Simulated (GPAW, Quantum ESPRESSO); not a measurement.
# Al K ELNES/XANES of AlWO4 (Cmmm) from DFT, part 3 of 3

Do two independent programs agree on the Al K edge of AlWO4 (Cmmm)? The same cell and functional are run with XSpectra and with GPAW.

Quantum ESPRESSO 7.5 and GPAW 26.7.0; core-hole supercells, plane-wave PAW LDA.

So far. Step 10 (The field without a hole (GPAW)): The mesh shows no gap, so the system is treated as a metal and the core electron is put at the Fermi level (neutral cell). Step 11 (Spectrum without a core hole, Al atom 2 (GPAW)): Main maxima below 24 eV (height): 0.9 eV (0.15), 7.8 eV (0.52) and 13.2 eV (2.99). 

**13. Spectrum with XCH, Al atom 2 (GPAW) (continued)**

The Al K spectrum, Al atom 2, excited-electron core hole (neutral cell) (energy from the lowest empty level; intensity scaled to a mean of 1 over the first 20 eV; polarised curves are means over the symmetry-equivalent atoms):

```
E (eV)  isotropic  ε ∥ x  ε ∥ y  ε ∥ z
  -2.0       0.00   0.00   0.00   0.00
  -1.5       0.00   0.00   0.00   0.00
  -1.0       0.00   0.00   0.00   0.00
  -0.5       0.02   0.03   0.02   0.01
   0.0       0.11   0.15   0.08   0.09
   0.5       0.21   0.23   0.12   0.27
   1.0       0.18   0.14   0.12   0.28
   1.5       0.09   0.06   0.11   0.09
   2.0       0.04   0.02   0.08   0.01
   2.5       0.01   0.01   0.03   0.01
   3.0       0.01   0.00   0.01   0.01
   3.5       0.03   0.00   0.04   0.05
   4.0       0.22   0.01   0.33   0.32
   4.5       0.65   0.04   1.10   0.83
   5.0       0.91   0.28   1.42   1.05
   5.5       1.17   1.55   0.96   0.99
   6.0       1.81   4.06   0.56   0.80
   6.5       2.02   4.76   0.60   0.69
   7.0       1.59   2.69   1.16   0.91
   7.5       1.63   1.26   2.08   1.55
   8.0       2.29   1.28   3.07   2.51
   8.5       3.01   1.73   3.87   3.43
   9.0       3.25   2.12   3.95   3.68
   9.5       2.95   2.28   3.37   3.20
  10.0       2.54   2.18   2.72   2.73
  10.5       2.20   1.90   2.14   2.55
  11.0       1.84   1.55   1.57   2.39
  11.5       1.48   1.17   1.09   2.17
  12.0       1.17   0.83   0.78   1.89
  12.5       0.91   0.60   0.60   1.54
  13.0       0.71   0.50   0.50   1.11
  13.5       0.57   0.52   0.45   0.73
  14.0       0.50   0.59   0.45   0.46
  14.5       0.48   0.67   0.48   0.30
  15.0       0.50   0.72   0.56   0.21
  15.5       0.52   0.73   0.65   0.17
  16.0       0.52   0.70   0.71   0.16
  16.5       0.52   0.66   0.72   0.19
  17.0       0.51   0.61   0.68   0.26
  17.5       0.51   0.57   0.62   0.35
  18.0       0.52   0.52   0.57   0.46
  18.5       0.52   0.48   0.53   0.55
  19.0       0.51   0.43   0.48   0.61
  19.5       0.48   0.39   0.43   0.62
  20.0       0.44   0.37   0.38   0.58
  20.5       0.40   0.36   0.34   0.51
  21.0       0.37   0.37   0.31   0.42
  21.5       0.34   0.38   0.28   0.34
  22.0       0.31   0.39   0.26   0.28
  22.5       0.29   0.39   0.25   0.24
  23.0       0.28   0.37   0.24   0.22
  23.5       0.28   0.36   0.25   0.22
  24.0       0.28   0.34   0.27   0.23
  24.5       0.30   0.34   0.29   0.25
  25.0       0.32   0.35   0.33   0.28
  25.5       0.35   0.37   0.37   0.31
  26.0       0.39   0.40   0.43   0.35
  26.5       0.44   0.43   0.49   0.38
  27.0       0.49   0.48   0.56   0.42
  27.5       0.54   0.53   0.64   0.47
  28.0       0.60   0.59   0.70   0.51
  28.5       0.65   0.65   0.74   0.57
  29.0       0.69   0.71   0.76   0.62
  29.5       0.72   0.75   0.75   0.66
  30.0       0.73   0.78   0.72   0.69
  30.5       0.72   0.78   0.68   0.71
  31.0       0.70   0.76   0.64   0.70
  31.5       0.67   0.73   0.61   0.67
  32.0       0.63   0.68   0.59   0.62
```

Main maxima below 24 eV (height): 0.7 eV (0.21), 6.4 eV (2.05) and 8.9 eV (3.26). 

The total-energy difference is 1564.89 eV. With the free-atom term of -13.88 eV for this edge, the photon energy is 1551.01 eV.

**14. The two programs side by side**

The line shapes differ (Lorentzian half width 0.4 eV up to 4 eV, rising linearly to 1.75 eV at 25 eV (not a setting of the program: the run's 0.4 eV curve was folded afterwards with a further Lorentzian above 4 eV), against Gaussian full width 0.9 eV up to 4 eV, rising linearly to 3.5 eV at 25 eV), so both get a further Gaussian of 1.5 eV full width before they are compared; the Lorentzian tails remain.

```
E (eV)  XSpectra  GPAW
 -2.00      0.05  0.00
 -1.25      0.07  0.01
 -0.50      0.11  0.05
  0.25      0.17  0.13
  1.00      0.19  0.14
  1.75      0.18  0.08
  2.50      0.19  0.04
  3.25      0.30  0.09
  4.00      0.56  0.34
  4.75      0.94  0.77
  5.50      1.35  1.28
  6.25      1.67  1.68
  7.00      1.81  1.80
  7.75      2.08  2.13
  8.50      2.42  2.73
  9.25      2.44  2.90
 10.00      2.15  2.54
 10.75      1.78  2.02
 11.50      1.41  1.51
 12.25      1.10  1.08
 13.00      0.86  0.76
 13.75      0.71  0.57
 14.50      0.63  0.51
 15.25      0.60  0.51
 16.00      0.58  0.52
 16.75      0.57  0.52
 17.50      0.55  0.52
 18.25      0.54  0.51
 19.00      0.51  0.50
 19.75      0.48  0.46
 20.50      0.44  0.41
 21.25      0.41  0.36
 22.00      0.39  0.32
 22.75      0.38  0.29
 23.50      0.38  0.28
 24.25      0.39  0.29
 25.00      0.41  0.33
 25.75      0.45  0.38
 26.50      0.49  0.44
 27.25      0.54  0.52
 28.00      0.59  0.60
 28.75      0.64  0.67
 29.50      0.66  0.71
 30.25      0.66  0.72
 31.00      0.63  0.69
 31.75      0.60  0.65
```

```
                                                                          XSpectra        GPAW
                                                k mesh of the spectrum       5×5×5       4×4×4
                                                           cutoff (eV)         680         500
highest intensity below 16 eV after the common broadening, eV (height)  9.0 (2.48)  9.1 (2.92)
                                    zero, corrected photon energy (eV)      1551.1      1551.0
                                    core time, hole field and spectrum       2.1 h           –
```

**15. With and without the hole**

XSpectra's curves. Both curves are counted from their own zero, so only the shift of weight within the empty states shows.

```
E (eV)  no hole   XCH
  -2.0     0.02  0.03
  -1.0     0.03  0.04
   0.0     0.08  0.13
   1.0     0.14  0.18
   2.0     0.07  0.11
   3.0     0.05  0.14
   4.0     0.08  0.36
   5.0     0.23  0.94
   6.0     0.27  1.78
   7.0     0.37  1.40
   8.0     0.52  2.16
   9.0     0.51  3.09
  10.0     0.86  2.37
  11.0     1.16  1.73
  12.0     2.19  1.21
  13.0     2.81  0.74
  14.0     2.91  0.54
  15.0     2.19  0.57
  16.0     1.35  0.61
  17.0     1.25  0.49
  18.0     1.12  0.63
  19.0     1.33  0.55
  20.0     1.13  0.48
  21.0     0.92  0.38
  22.0     0.71  0.36
  23.0     0.58  0.30
  24.0     0.47  0.31
  25.0     0.44  0.36
  26.0     0.53  0.47
  27.0     0.57  0.52
  28.0     0.57  0.68
  29.0     0.78  0.83
  30.0     0.99  0.87
  31.0     1.06  0.74
  32.0     1.08  0.62
```

With each curve scaled to its own mean, the area from −2 to 6 eV with the hole is 2.7 against 0.8, and the centre of weight from −1 to 20 eV moves by -3.6 eV: the hole pulls the absorber's empty states down.

**16. Outcome**

* absorber and edge: Al K, atom 2 of the ground-state input (counted from 1)
* surroundings: 6 O at 1.89 Å (octahedral, site symmetry mmm)
* highest intensity below 16 eV (XSpectra, narrow line): 8.7 eV above the zero, height 3.33
* photon energy of the zero, with the added terms: 1551.1 eV (raw 1565.0 eV; LDA puts this hole about 7 eV below PBE, itself good to a few eV)

In words: The two programs agree on the overall shape: 13 % r.m.s. remains over the first 14 eV after a relative shift of 0.2 eV, and their photon-energy zeros differ by 0.1 eV. What differs may come from the PAW partial waves, meshes, cutoffs and line shapes. In XSpectra the Al K edge of atom 2, with 6 O at 1.89 Å (octahedral, site symmetry mmm), has its highest intensity of the first 16 eV at 8.7 eV above the zero, near 1560 eV in photon energy (LDA puts this hole about 7 eV below PBE, itself good to a few eV), 3.3 times the mean level of the first 20 eV (Lorentzian half width 0.4 eV). In XSpectra: With each curve scaled to its own mean, the area from −2 to 6 eV with the hole is 2.7 against 0.8, and the centre of weight from −1 to 20 eV moves by -3.6 eV: the hole pulls the absorber's empty states down. In GPAW: With each curve scaled to its own mean, the area from −2 to 6 eV with the hole is 2.3 against 0.6, and the centre of weight from −1 to 20 eV moves by -3.6 eV: the hole pulls the absorber's empty states down. In XSpectra, at the Al K edge of atom 2 polarisation matters most near 6.3 eV, where the curves differ by 4.0 on this scale. 3 further runs of this session are left out of this account as redundant. The primitive cell holds an odd number of electrons, so a spin-paired run has to come out metallic; that is right for a metal, but some such compounds are magnetic or distorted insulators. The structure is a computed Materials Project entry and may be a hypothetical form.

Measured cost of this study's runs, whether or not they are used above (LDA, AlWO4), all on 4 MPI ranks of Arm Neoverse V1, shared host:

| program | run | atoms | k-mesh | cutoff | core hole | wall time |
| --- | --- | --- | --- | --- | --- | --- |
| Quantum ESPRESSO's pw.x | SCF | 6 | 6×6×9 | 50 Ry | – | 25 s |
| Quantum ESPRESSO's xspectra.x | absorption spectrum | 6 | 7×7×10 | 50 Ry | – | 3 min |
| Quantum ESPRESSO's pw.x | SCF | 30 | 4×4×4 | 50 Ry | XCH | 9.4 min |
| Quantum ESPRESSO's xspectra.x | absorption spectrum | 30 | 5×5×5 | 50 Ry | XCH | 23 min |

Each time is that of one step. Some steps read the files of earlier runs, which need not all be listed here.

[Logs are printed without paths, hosts, clocks, repeated set-up lines and the standing remarks that a program may print on its own settings, such as how far it seeks lower states.]

[Hosts, paths, dates, database ids (printed as entryN), source tags and the programs' standing remarks are cut or masked in the printed files.]

[Lists of maxima count a maximum above −3 eV only where it reaches 4 % of the highest in the window and stands out from its surroundings by 2 % of it (1.5 % where it reaches 55 %); shoulders and weaker maxima are passed over, and of the rest the first, up to two pre-edge ones and the few strongest are named.]
